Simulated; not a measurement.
**Monolayer YCl: surface electronic structure**

How far below the vacuum do the levels of monolayer YCl lie, and where along the normal do they sit?

Method: DFT, PBEsol, plane-wave PAW, default files, scalar-relativistic, in the first sound run; inputs show where later runs differ.

**1. Set-up**

The cell holds 4 atoms: 2 Cl and 2 Y. Its edges and angles: a = 3.752 Å, b = 3.752 Å, c = 21.149 Å, α = 90.0°, β = 90.0°, γ = 120.0°. It derives from YCl. How the cell was made: sheets cut from a layered crystal; 1 sheet. Regions: L1, 1 atom (1 Cl); L2, 1 atom (1 Y); L3, 1 atom (1 Y); rest, 1 atom (1 Cl). Vacuum lies along c.

As a file:

```cif
data_structure
_symmetry_space_group_name_H-M 'P 1'
_symmetry_Int_Tables_number 1
_cell_length_a 3.7523
_cell_length_b 3.7523
_cell_length_c 21.1491
_cell_angle_alpha 90.000
_cell_angle_beta 90.000
_cell_angle_gamma 120.000
_cell_volume 257.88
loop_
_atom_site_label
_atom_site_type_symbol
_atom_site_fract_x
_atom_site_fract_y
_atom_site_fract_z
_atom_site_occupancy
Cl1 Cl 0.33333 0.66667 0.64537 1
Y2 Y 0.00000 0.00000 0.56529 1
Y3 Y 0.66667 0.33333 0.43471 1
Cl4 Cl 0.33333 0.66667 0.35463 1
```

**2. Relaxation**

Levels and vacuum steps follow bond lengths, so the atoms are relaxed first. A dispersion term is on.

The input, input.yaml:

```yaml
crystal:
  lattice:
    - [3.7523, 0.0, 0.0]
    - [-1.87615, 3.249587123, 0.0]
    - [0.0, 0.0, 21.149085]
  atoms:
    - { symbol: Cl, position: [0.333333333, 0.666666667, 0.645374729] }
    - { symbol: "Y", position: [0.0, 0.0, 0.565286311] }
    - { symbol: "Y", position: [0.666666667, 0.333333333, 0.434713689] }
    - { symbol: Cl, position: [0.333333333, 0.666666667, 0.354625271] }
kpoints:
  mp_grid: { grid: [6, 6, 1] }
scf:
  occupations: { method: fermi_dirac, width: 0.02 }
  n_extra_bands: 8
hamiltonian:
  xc: pbesol
  pseudopotentials: { kind: paw }
  dispersion: d3bj
output:
  forces: true
  write_potential: true
  volumetric_format: []
relax:
  f_tol: 0.03
  max_steps: 45
```

Command:

```bash
dft run input.yaml --threads 2 --pin off --max-ram 4096MiB --backend cpu --events-out ev --progress --plain --runs-dir out
```

Numbers of over 12 decimals in the logs are rounded to 6 here.

The program printed:

```text
scf.n_extra_bands = 8 over 18 filled bands (N_el = 36.0): the run solves 26 bands
Engine: dft, aarch64-unknown-linux-gnu
Pseudopotentials: kind: paw
Pseudopotential: Cl, paw, valence charge 7, recommended cutoff 420 eV (normal), Cl.paw
Pseudopotential: Y, paw, valence charge 11, recommended cutoff 420 eV (normal), Y.paw
Functional definition: PBEsol
  exchange = pbesol_x
  correlation = pbesol_c
Crystal: 4 atoms, lattice volume = 257.880 Å³
Basis set: ecut = 420 eV, 5039 PW (Γ), exchange–correlation on 54×54×288 points (8 copies of the dense FFT grid, shifted against one another)
Bands: 26, of which v1, the nominal top of the filled ones, is band 18 counted from 1 (17 counted from 0)
Symmetry: 12 space group operations
Space group: P-3m1 (ITA 164), of the structure as read, at distance tolerance 6.4e-5 Å
k-points: 7 of 36
Non-local potential: Cl, projectors of the file, l = 0: 2, l = 1: 2, l = 2: 2
Non-local potential: Y, projectors of the file, l = 0: 3, l = 1: 2, l = 2: 2, l = 3: 1
PAW form: soft (Blöchl's): semilocal exchange-correlation on the pseudo side does not see the compensation charge
PAW frozen core: Cl, regenerated for the run's functional, and the local potential with it (the file was generated under x = pbe(κ = 0.804, μ = 0.219515), c = pbe(β = 0.066725))
PAW frozen core: Y, regenerated for the run's functional, and the local potential with it (the file was generated under x = pbe(κ = 0.804, μ = 0.219515), c = pbe(β = 0.066725))
PAW one-centre angular grid: Cl, 110 points (default); XC on 64 Gauss nodes
PAW one-centre angular grid: Y, 590 points (default); XC on 64 Gauss nodes
Initial density: superposition of atomic densities (neutral atoms: chi_scale 0, normalization atom), corrected by the library's trained network
Initial wavefunctions: pseudopotential atomic-orbital guess
Functional: x = pbesol(κ = 0.804, μ = 0.123457), c = pbesol(β = 0.046)
SCF iter   1: F=—  HF=-9718.435625 eV  |F-HF|=—  |Δ(HF+E_count)|=         —  Δρ=2.61e-3  dr2=3.40e-2  ethr=1.77e-3  ⟨swp⟩=7.9  Hψ=973  notcnv=0
preconditioner: auto → LDOS  [metal: Δε(μ)=0.035 eV  Ē_g=6.684 eV  σ=0.020 eV  W_gap=0.40  n_scr=30 (ndim 8)  ℏωp=9.2 eV  f_vac=0.562  D(μ)=11.93/eV (n_scr^D=108)  β→1.0]
SCF iter   2: F=—  HF=-9718.431219 eV  |F-HF|=—  |Δ(HF+E_count)|=   4.41e-3  Δρ=1.36e-3  dr2=7.41e-3  ethr=9.44e-5  ⟨swp⟩=2.1  Hψ=347  notcnv=0  defer=15
SCF iter   3: F=—  HF=-9718.430838 eV  |F-HF|=—  |Δ(HF+E_count)|=   3.80e-4  Δρ=5.26e-4  dr2=3.06e-3  ethr=2.06e-5  ⟨swp⟩=2.0  Hψ=277  notcnv=0  defer=15
SCF iter   4: F=—  HF=-9718.430607 eV  |F-HF|=—  |Δ(HF+E_count)|=   2.31e-4  Δρ=2.91e-4  dr2=9.68e-4  ethr=8.50e-6  ⟨swp⟩=2.6  Hψ=218  notcnv=0  defer=15
SCF iter   5: F=—  HF=-9718.430513 eV  |F-HF|=—  |Δ(HF+E_count)|=   9.46e-5  Δρ=1.77e-4  dr2=3.22e-4  ethr=2.69e-6  ⟨swp⟩=3.0  Hψ=239  notcnv=0  defer=15
SCF iter   6: F=—  HF=-9718.430461 eV  |F-HF|=—  |Δ(HF+E_count)|=   5.20e-5  Δρ=7.56e-5  dr2=2.58e-5  ethr=8.94e-7  ⟨swp⟩=2.0  Hψ=196  notcnv=0  defer=15
SCF iter   7: F=-9718.430476 eV  HF=-9718.430473 eV  |F-HF|=3.14e-6  |Δ(HF+E_count)|=   1.23e-5  Δρ=3.86e-5  dr2=3.51e-6  ethr=6.25e-8  ⟨swp⟩=12.0  Hψ=1378  notcnv=0
SCF 1 converged in 7 iterations: F = -9718.430476 eV  dr2 = 3.51e-6
  Residual-converged pass: ⟨swp⟩=1.0  Hψ=210  notcnv=0  max |occ|·‖R‖ = 7.1e-9 eV (tolerance 1.0e-8 eV)  dr2=3.51e-6  dr2_onsite=5.41e-8  max |Δocc| = 1.6e-9
  greatest PAW one-centre occupation: 0.993 electrons in one spin orbital (limit 2), on the Y atom at site 2 (counted from 0), in its partial waves of l = 0
relax step   1: F+E_penalty+E_count = -9718.43047605 eV  Δ(F+E_penalty+E_count) = +0.000e0 eV  max|allowed force component| = 4.798e-2 eV/Å  Δτ_max = 0.0000 Å  (7 SCF iters, dr2 threshold 2.25e-5 eV, accepted)
Initial density: handed on by an earlier stage of this run
Initial wavefunctions: those handed on with the density
iter 1 solved again at ethr=1.30e-4 eV; its pass at ethr=3.10e-3 eV (dr2=4.69e-2 eV) is discarded
SCF iter   1: F=—  HF=-9718.370672 eV  |F-HF|=—  |Δ(HF+E_count)|=         —  Δρ=3.23e-3  dr2=4.56e-2  ethr=1.30e-4  ⟨swp⟩=2.0  Hψ=821  notcnv=0  defer=15
preconditioner: auto → LDOS  [metal: Δε(μ)=0.015 eV  Ē_g=6.727 eV  σ=0.020 eV  W_gap=0.19  n_scr=30 (ndim 8)  ℏωp=9.2 eV  f_vac=0.551  D(μ)=11.06/eV (n_scr^D=96)  β→1.0]
SCF iter   2: F=—  HF=-9718.364339 eV  |F-HF|=—  |Δ(HF+E_count)|=   6.33e-3  Δρ=9.69e-4  dr2=4.77e-3  ethr=1.27e-4  ⟨swp⟩=2.4  Hψ=244  notcnv=0  defer=15
SCF iter   3: F=—  HF=-9718.364741 eV  |F-HF|=—  |Δ(HF+E_count)|=   4.02e-4  Δρ=5.67e-4  dr2=1.87e-3  ethr=1.32e-5  ⟨swp⟩=2.0  Hψ=268  notcnv=0  defer=15
SCF iter   4: F=—  HF=-9718.364548 eV  |F-HF|=—  |Δ(HF+E_count)|=   1.94e-4  Δρ=2.31e-4  dr2=5.19e-4  ethr=5.18e-6  ⟨swp⟩=2.0  Hψ=228  notcnv=0  defer=15
SCF iter   5: F=—  HF=-9718.364501 eV  |F-HF|=—  |Δ(HF+E_count)|=   4.69e-5  Δρ=1.14e-4  dr2=5.45e-5  ethr=1.44e-6  ⟨swp⟩=2.9  Hψ=264  notcnv=0  defer=15
SCF iter   6: F=—  HF=-9718.364609 eV  |F-HF|=—  |Δ(HF+E_count)|=   1.08e-4  Δρ=6.77e-5  dr2=2.52e-5  ethr=1.51e-7  ⟨swp⟩=2.6  Hψ=276  notcnv=0  defer=15
SCF iter   7: F=—  HF=-9718.364609 eV  |F-HF|=—  |Δ(HF+E_count)|=   5.76e-7  Δρ=2.92e-5  dr2=2.23e-6  ethr=7.00e-8  ⟨swp⟩=2.0  Hψ=217  notcnv=0  defer=15
SCF iter   8: F=—  HF=-9718.364612 eV  |F-HF|=—  |Δ(HF+E_count)|=   2.82e-6  Δρ=1.29e-5  dr2=3.97e-7  ethr=6.20e-9  ⟨swp⟩=2.1  Hψ=252  notcnv=0  defer=15
SCF iter   9: F=-9718.364613 eV  HF=-9718.364613 eV  |F-HF|=1.35e-7  |Δ(HF+E_count)|=   3.61e-7  Δρ=4.20e-6  dr2=2.93e-8  ethr=2.78e-10  ⟨swp⟩=10.0  Hψ=1180  notcnv=0
SCF 2 converged in 9 iterations: F = -9718.364613 eV  dr2 = 2.93e-8
relax step   2: F+E_penalty+E_count = -9718.36461274 eV  Δ(F+E_penalty+E_count) = +6.586e-2 eV  max|allowed force component| = 6.273e-1 eV/Å  Δτ_max = 0.1098 Å  (9 SCF iters, rejected (line search))
SCF iter   1: F=—  HF=-9718.436476 eV  |F-HF|=—  |Δ(HF+E_count)|=         —  Δρ=3.11e-3  dr2=4.47e-2  ethr=1.14e-3  ⟨swp⟩=4.9  Hψ=544  notcnv=0  defer=10
preconditioner: auto → LDOS  [metal: Δε(μ)=0.045 eV  Ē_g=6.593 eV  σ=0.020 eV  W_gap=0.48  n_scr=30 (ndim 8)  ℏωp=9.2 eV  f_vac=0.565  D(μ)=17.94/eV (n_scr^D=190)  β→1.0]
SCF iter   2: F=—  HF=-9718.430951 eV  |F-HF|=—  |Δ(HF+E_count)|=   5.53e-3  Δρ=1.08e-3  dr2=8.88e-3  ethr=1.24e-4  ⟨swp⟩=2.1  Hψ=300  notcnv=0  defer=15
SCF iter   3: F=—  HF=-9718.431024 eV  |F-HF|=—  |Δ(HF+E_count)|=   7.37e-5  Δρ=6.72e-4  dr2=3.93e-3  ethr=2.47e-5  ⟨swp⟩=2.0  Hψ=232  notcnv=0  defer=15
SCF iter   4: F=—  HF=-9718.430813 eV  |F-HF|=—  |Δ(HF+E_count)|=   2.11e-4  Δρ=3.46e-4  dr2=1.10e-3  ethr=1.09e-5  ⟨swp⟩=2.1  Hψ=238  notcnv=0  defer=15
SCF iter   5: F=—  HF=-9718.430641 eV  |F-HF|=—  |Δ(HF+E_count)|=   1.72e-4  Δρ=2.07e-4  dr2=2.14e-4  ethr=3.05e-6  ⟨swp⟩=2.0  Hψ=263  notcnv=0  defer=15
SCF iter   6: F=—  HF=-9718.430632 eV  |F-HF|=—  |Δ(HF+E_count)|=   9.00e-6  Δρ=1.10e-4  dr2=4.93e-5  ethr=5.96e-7  ⟨swp⟩=2.9  Hψ=297  notcnv=0  defer=15
SCF iter   7: F=—  HF=-9718.430768 eV  |F-HF|=—  |Δ(HF+E_count)|=   1.36e-4  Δρ=4.90e-5  dr2=6.46e-6  ethr=1.37e-7  ⟨swp⟩=2.0  Hψ=226  notcnv=0  defer=15
SCF iter   8: F=—  HF=-9718.430774 eV  |F-HF|=—  |Δ(HF+E_count)|=   5.55e-6  Δρ=2.10e-5  dr2=8.62e-7  ethr=1.80e-8  ⟨swp⟩=2.0  Hψ=227  notcnv=0  defer=15
SCF iter   9: F=-9718.430775 eV  HF=-9718.430775 eV  |F-HF|=4.47e-7  |Δ(HF+E_count)|=   9.54e-7  Δρ=7.88e-6  dr2=9.08e-8  ethr=2.78e-10  ⟨swp⟩=8.4  Hψ=1269  notcnv=0
SCF 3 converged in 9 iterations: F = -9718.430775 eV  dr2 = 9.08e-8
relax step   3: F+E_penalty+E_count = -9718.43077513 eV  Δ(F+E_penalty+E_count) = -2.991e-4 eV  max|allowed force component| = 5.893e-3 eV/Å  Δτ_max = 0.0058 Å  (9 SCF iters, accepted)
NSCF: frozen V_eff on 7 k-points
the band table was solved once a step of the walk had ended and its energy, with any forces and stress, was formed, with the checks that follow a solve (1206 applications of the Hamiltonian). They found nothing against the state; the energy, forces and stress were not computed again (output.eigenvalues in the input reference)
WARN: The input density's exchange-correlation potential varies sharply where the density is thin. Do not read a vacuum level from v_tot or v_xc, or from such a field of the output density. On a cell that repeats whose density bears no net charge and no dipole along the vacuum's axis use v_es (v_loc + v_h of the components); under efield.dipole_correction with no amplitude use v_es + v_field, which holds any external [...]
SCF converged after 9 iterations
Free energy (F): -9718.430775 eV
Harris-Foulkes:  -9718.430775 eV  (|F-HF|=4.47e-7)
Internal energy: -9718.411301 eV  (E = F + TS)
E sigma→0 (E₀):  -9718.421038 eV
Entropy (-TS):   -0.019474 eV (-4.868 meV/atom)
Fermi energy:    0.594922 eV
--- Per-component energies (eV) ---
  E_band       = -547.708432
  E_kinetic    = 931.447456
  E_local      = -15099.884941  (includes V_loc(G=0)·N_el)
  E_nonlocal   = 160.487747
  E_hartree    = 7101.346656
  E_xc         = -555.165179
  E_vxc        = -638.773836  (∫ρ·V_xc dr)
  E_paw        = -6830.363579  (= ΣΔE_a)
  E_vpaw       = -103.668619  (= ΣTr[D̂ρ^β])
  E_aug_tail   = 0.000192  (compensation charges beyond the density's cutoff)
  E_ewald      = 4574.049201
  E_disp       = -0.783264  (pairwise vdW)
  E_core_change = 0.454410  (= ΣΔE_core)
  E_smearing   = -0.019474  (= −TS)
  E_closure    = -0.000000  (closes the sum)
  Σ components = -9718.430775   (vs F -9718.430775, Δ=0.00e0)
--- Forces (eV/Å), atoms counted from 1 ---
  atom   1  Cl     0.00000000     0.00000000    -0.00122231
  atom   2  Y      0.00000000     0.00000000     0.00589284
  atom   3  Y      0.00000000     0.00000000    -0.00589284
  atom   4  Cl     0.00000000    -0.00000000     0.00122231
  max |Σ_I F_I| component: 4.63e-18 eV/Å
--- Band table (eV; the first three rows and the last of 7) ---
  k-point 0: bands = [... 14 lower, -3.5533, -3.5533, -1.2717, 0.5081, 2.3393, 2.3393, 2.5519, 2.9417, ... 4 higher]
  k-point 1: bands = [... 14 lower, -3.6519, -3.6236, -0.9864, 0.5700, 1.6410, 2.5095, 2.5560, 2.9763, ... 4 higher]
  k-point 2: bands = [... 14 lower, -3.7953, -3.7697, -0.4738, 0.5264, 0.8630, 2.0218, 2.9231, 3.8657, ... 4 higher]
  k-point 6: bands = [... 14 lower, -4.1220, -4.0977, 0.2324, 0.5922, 0.5922, 3.0831, 3.0831, 3.5920, ... 4 higher]
--- Relaxed structure (3 steps of the walk, 2 accepted, 0 SCFs on fresh bases) ---
  F+E_penalty+E_count = -9718.43077513 eV   max|allowed force component| = 5.893e-3 eV/Å
  atoms:
    - { symbol: Cl, position: [0.333333, 0.666667, 0.645642] }
    - { symbol: Y, position: [4.774002744704616e-18, 1.3944127456676635e-17, 0.565562] }
    - { symbol: Y, position: [0.666667, 0.333333, 0.434438] }
    - { symbol: Cl, position: [0.333333, 0.666667, 0.354358] }
```

The job ended after 4.3 s (2 threads of Arm Neoverse V2, shared host; peak memory 0.5 GiB; 8.2 s of CPU time).

The steps of the relaxation:

| step | energy less that of the first step (eV) | largest force component (eV/Å) |
| --- | --- | --- |
| 1 | 0.0000 | 0.0480 |
| 2 | 0.0659 | 0.6273 |
| 3 | -0.0003 | 0.0059 |

Relaxation step 2 was tried and not accepted.

The run keeps the 12 symmetry operations that it works with, so distortions that break them were not tested.

The relaxed structure:

```xyz
4
Lattice="3.7523 0.0000 0.0000 -1.8762 3.2496 0.0000 0.0000 0.0000 21.1491" Properties=species:S:1:pos:R:3
Cl    0.0000    2.1664   13.6547
Y     0.0000    0.0000   11.9611
Y     1.8762    1.0832    9.1880
Cl    0.0000    2.1664    7.4943
```

Numbers from this step:

| Quantity | Value |
| --- | --- |
| free energy | -9718.4308 eV |
| energy at zero smearing | -9718.4210 eV |
| smearing term TS | 0.01947 eV |
| Fermi energy | 0.5949 eV |
| symmetry operations | 12 |
| work function, upper face | 4.628 eV |
| work function, lower face | 4.628 eV |

From the first step to the last the energy fell by 0.000 eV, and the largest move was 0.006 Å (Y2 and 1 other atom alike).

**3. Bands by layer**

The main run: bands along the zone's path, the projected DOS and the planar potential.

The input, input.yaml:

```yaml
crystal:
  lattice:
    - [3.7523000002, 0.0, 0.0]
    - [-1.8761500001, 3.2495871228, 0.0]
    - [0.0, 0.0, 21.149085]
  atoms:
    - { symbol: Cl, position: [0.3333333333, 0.6666666667, 0.6456423822] }
    - { symbol: "Y", position: [0.0, 0.0, 0.5655617471] }
    - { symbol: "Y", position: [0.6666666667, 0.3333333333, 0.4344382529] }
    - { symbol: Cl, position: [0.3333333333, 0.6666666667, 0.3543576178] }
kpoints:
  mp_grid: { grid: [12, 12, 1] }
scf:
  occupations: { method: fermi_dirac, width: 0.02 }
  n_extra_bands: 8
hamiltonian:
  xc: pbesol
  pseudopotentials: { kind: paw }
output:
  forces: true
  write_potential: true
  volumetric_format: []
  efg: { contact_densities: true }
  dos:
    projected: true
    de: 0.05
    e_range: [-30, 12]
    method: { smearing: { sigma: 0.12, scheme: gaussian } }
  eigenstates:
    kpoints:
      - [0.33333333, 0.33333333, 0.0]
      - [0.31666667, 0.31666667, 0.0]
      - [0.3, 0.3, 0.0]
      - [0.28333333, 0.28333333, 0.0]
      - [0.26666667, 0.26666667, 0.0]
      - [0.25, 0.25, 0.0]
      # [... 40 more points ...]
      - [0.36666667, 0.26666667, 0.0]
      - [0.35, 0.3, 0.0]
    e_range: [-8.0, 6.0]
    unfold:
      supercell_matrix: [[1, 0, 0], [0, 1, 0], [0, 0, 1]]
      layers: { axis: 3, edges: [0.165492, 0.427313, 0.572687, 0.57316, 0.834508] }
```

The program printed:

```text
[...]
Y: output.efg is read without spin–orbit coupling, which moves field gradients at and beside such atoms by some per cent and up to a factor of two; PAW files take it under magnetization.noncollinear and magnetization.spin_orbit
[...]
Crystal: 4 atoms, lattice volume = 257.880 Å³
Basis set: ecut = 420 eV, 5039 PW (Γ), exchange–correlation on 54×54×288 points (8 copies of the dense FFT grid, shifted against one another)
Bands: 26, of which v1, the nominal top of the filled ones, is band 18 counted from 1 (17 counted from 0)
Symmetry: 12 space group operations
[...]
k-points: 19 of 144
[...]
SCF iter   1: F=—  HF=-9717.652332 eV  |F-HF|=—  |Δ(HF+E_count)|=         —  Δρ=2.50e-3  dr2=2.78e-2  ethr=1.77e-3  ⟨swp⟩=7.8  Hψ=2568  notcnv=0  defer=1
[...]
SCF iter   9: F=-9717.648838 eV  HF=-9717.648838 eV  |F-HF|=3.26e-7  |Δ(HF+E_count)|=   1.44e-6  Δρ=5.77e-6  dr2=4.76e-8  ethr=2.78e-10  ⟨swp⟩=14.6  Hψ=3822  notcnv=0
SCF 1 converged in 9 iterations: F = -9717.648838 eV  dr2 = 4.76e-8
[...]
NSCF: frozen V_eff on 48 k-points
[...]
SCF converged after 9 iterations
Free energy (F): -9717.648838 eV
[...]
Internal energy: -9717.629103 eV  (E = F + TS)
E sigma→0 (E₀):  -9717.638971 eV
Entropy (-TS):   -0.019735 eV (-4.934 meV/atom)
Fermi energy:    0.609129 eV
[...]
--- Forces (eV/Å), atoms counted from 1 ---
  atom   1  Cl     0.00000000    -0.00000000     0.06533855
  atom   2  Y     -0.00000000    -0.00000000     0.04376253
  atom   3  Y     -0.00000000     0.00000000    -0.04376253
  atom   4  Cl     0.00000000     0.00000000    -0.06533855
  max |Σ_I F_I| component: 1.85e-17 eV/Å
--- PAW observables at the nuclei: V_zz in 10²¹ V/m², potentials from the cell's mean, atoms counted from 1 ---
  atom   1  Cl V_zz =    -0.865909   η = 0.0000   by run symmetry: allowed
            electrostatic potential = -1768.245532 V   contact ρ = 24017.620092 e/Å³
  atom   2  Y  V_zz =    -3.628021   η = 0.0000   by run symmetry: allowed
            electrostatic potential = -5704.639825 V   contact ρ = 443154.274638 e/Å³
  atom   3  Y  V_zz =    -3.628021   η = 0.0000   by run symmetry: allowed
            electrostatic potential = -5704.639825 V   contact ρ = 443154.274638 e/Å³
  atom   4  Cl V_zz =    -0.865909   η = 0.0000   by run symmetry: allowed
            electrostatic potential = -1768.245532 V   contact ρ = 24017.620092 e/Å³
--- Band table (eV; the first three rows and the last of 19) ---
  k-point 0: bands = [... 14 lower, -3.5563, -3.5563, -1.2602, 0.5159, 2.3436, 2.3436, 2.5574, 2.9459, ... 4 higher]
  k-point 1: bands = [... 14 lower, -3.6032, -3.5748, -1.1682, 0.5441, 2.1112, 2.3831, 2.6081, 2.9028, ... 4 higher]
  k-point 2: bands = [... 14 lower, -3.6549, -3.6267, -0.9745, 0.5786, 1.6463, 2.5155, 2.5604, 2.9801, ... 4 higher]
  k-point 18: bands = [... 14 lower, -4.1239, -4.0996, 0.2418, 0.6052, 0.6052, 3.0884, 3.0884, 3.5944, ... 4 higher]
```

Wall time 10 s (2 threads); peak memory 0.57 GiB.

This step gave:

```yaml
free_energy: -9717.6488 eV
energy_at_zero_smearing: -9717.6390 eV
smearing_term_ts: 0.01974 eV
fermi_energy: 0.6091 eV
zero_of_energy: Fermi level
share_of_occupied_states_in_no_projected_shell: 0.0075 of the occupied states in the window
dos_at_the_fermi_level: 9.907 states/eV/cell
work_function_upper_face: 4.612 eV
work_function_lower_face: 4.612 eV
```

A(k,E), total over k along the path and E. Zero: Fermi level.

Values in eV⁻¹, 12 rows by 16 columns, each cell a mean:
```
2.27 2.48 2.51 2.63 3.06 3.47 3.61 3.53 3.28 2.40 1.32 1.03 0.98 1.01 1.31 2.11
0.39 0.55 0.81 1.18 1.69 2.44 2.68 2.61 2.10 1.51 1.14 0.85 0.69 0.91 0.93 0.41
0.50 0.51 0.66 1.04 1.07 0.59 0.44 0.48 0.88 1.14 0.94 0.81 0.84 0.63 0.49 0.50
2.39 2.18 1.65 1.17 0.98 0.95 0.95 0.94 0.96 1.05 1.40 1.89 2.28 2.35 2.39 2.39
0.35 0.55 0.93 0.93 0.65 0.37 0.29 0.32 0.50 0.81 0.98 0.86 0.59 0.51 0.41 0.35
0.12 0.13 0.16 0.27 0.56 0.84 0.91 0.89 0.72 0.40 0.21 0.15 0.14 0.13 0.12 0.12
0.12 0.13 0.14 0.16 0.19 0.24 0.28 0.26 0.21 0.18 0.16 0.15 0.15 0.14 0.13 0.12
0.31 0.33 0.39 0.55 0.88 1.44 2.04 1.74 1.14 0.81 0.63 0.55 0.52 0.44 0.34 0.31
2.90 3.31 3.49 3.62 3.59 2.93 2.25 2.58 3.30 3.46 3.24 3.27 3.29 3.37 3.32 2.91
2.81 2.38 2.17 1.93 1.63 1.69 1.72 1.71 1.65 1.83 2.17 2.09 2.00 2.06 2.30 2.80
0.28 0.28 0.25 0.20 0.18 0.20 0.21 0.20 0.19 0.19 0.25 0.37 0.46 0.42 0.33 0.28
0.09 0.09 0.08 0.08 0.07 0.07 0.07 0.07 0.07 0.07 0.08 0.09 0.10 0.10 0.09 0.09
```
Columns: k along the path (Å⁻¹) from 0 to 2.64; rows upwards: E (eV) from -7.7 to 2.87.

A(k,E), top over k along the path and E. Zero: Fermi level.

Values in eV⁻¹, 12 rows by 16 columns, each cell a mean:
```
0.57 0.60 0.58 0.60 0.72 0.84 0.88 0.86 0.78 0.54 0.27 0.20 0.19 0.21 0.30 0.53
0.09 0.13 0.19 0.27 0.37 0.51 0.57 0.55 0.45 0.35 0.28 0.21 0.17 0.23 0.23 0.10
0.08 0.09 0.12 0.20 0.21 0.13 0.10 0.10 0.18 0.22 0.18 0.17 0.19 0.13 0.08 0.08
0.30 0.30 0.26 0.21 0.19 0.19 0.20 0.20 0.19 0.20 0.25 0.31 0.34 0.34 0.32 0.30
0.05 0.07 0.11 0.12 0.10 0.07 0.06 0.07 0.09 0.12 0.12 0.12 0.09 0.08 0.06 0.05
0.03 0.03 0.04 0.05 0.09 0.14 0.16 0.15 0.12 0.07 0.05 0.04 0.04 0.04 0.03 0.03
0.05 0.05 0.05 0.06 0.07 0.09 0.10 0.10 0.08 0.07 0.06 0.06 0.06 0.05 0.05 0.05
0.14 0.15 0.18 0.25 0.41 0.68 0.97 0.83 0.54 0.38 0.29 0.25 0.24 0.20 0.15 0.14
1.37 1.57 1.65 1.71 1.70 1.39 1.06 1.22 1.56 1.63 1.53 1.54 1.55 1.59 1.57 1.38
1.35 1.14 1.03 0.90 0.73 0.73 0.74 0.74 0.73 0.84 1.02 1.00 0.95 0.98 1.10 1.35
0.13 0.13 0.12 0.09 0.08 0.08 0.09 0.09 0.08 0.09 0.11 0.17 0.22 0.20 0.16 0.13
0.04 0.04 0.04 0.03 0.03 0.03 0.03 0.03 0.03 0.03 0.04 0.04 0.04 0.04 0.04 0.04
```
Columns: k along the path (Å⁻¹) from 0 to 2.64; rows upwards: E (eV) from -7.7 to 2.87.

[end of part 1 of 3]

[Logs are printed without paths, hosts, clocks, repeated set-up lines and the standing remarks that a program may print on its own settings, such as how far it seeks lower states.]

[Hosts, paths, dates, database ids (printed as entryN), source tags and the programs' standing remarks are cut or masked in the printed files.]

[Maps of the electrostatic potential energy from the program leave out the sawtooth potential of an applied field or a dipole correction, so their vacuum need not be flat; work functions include it.]
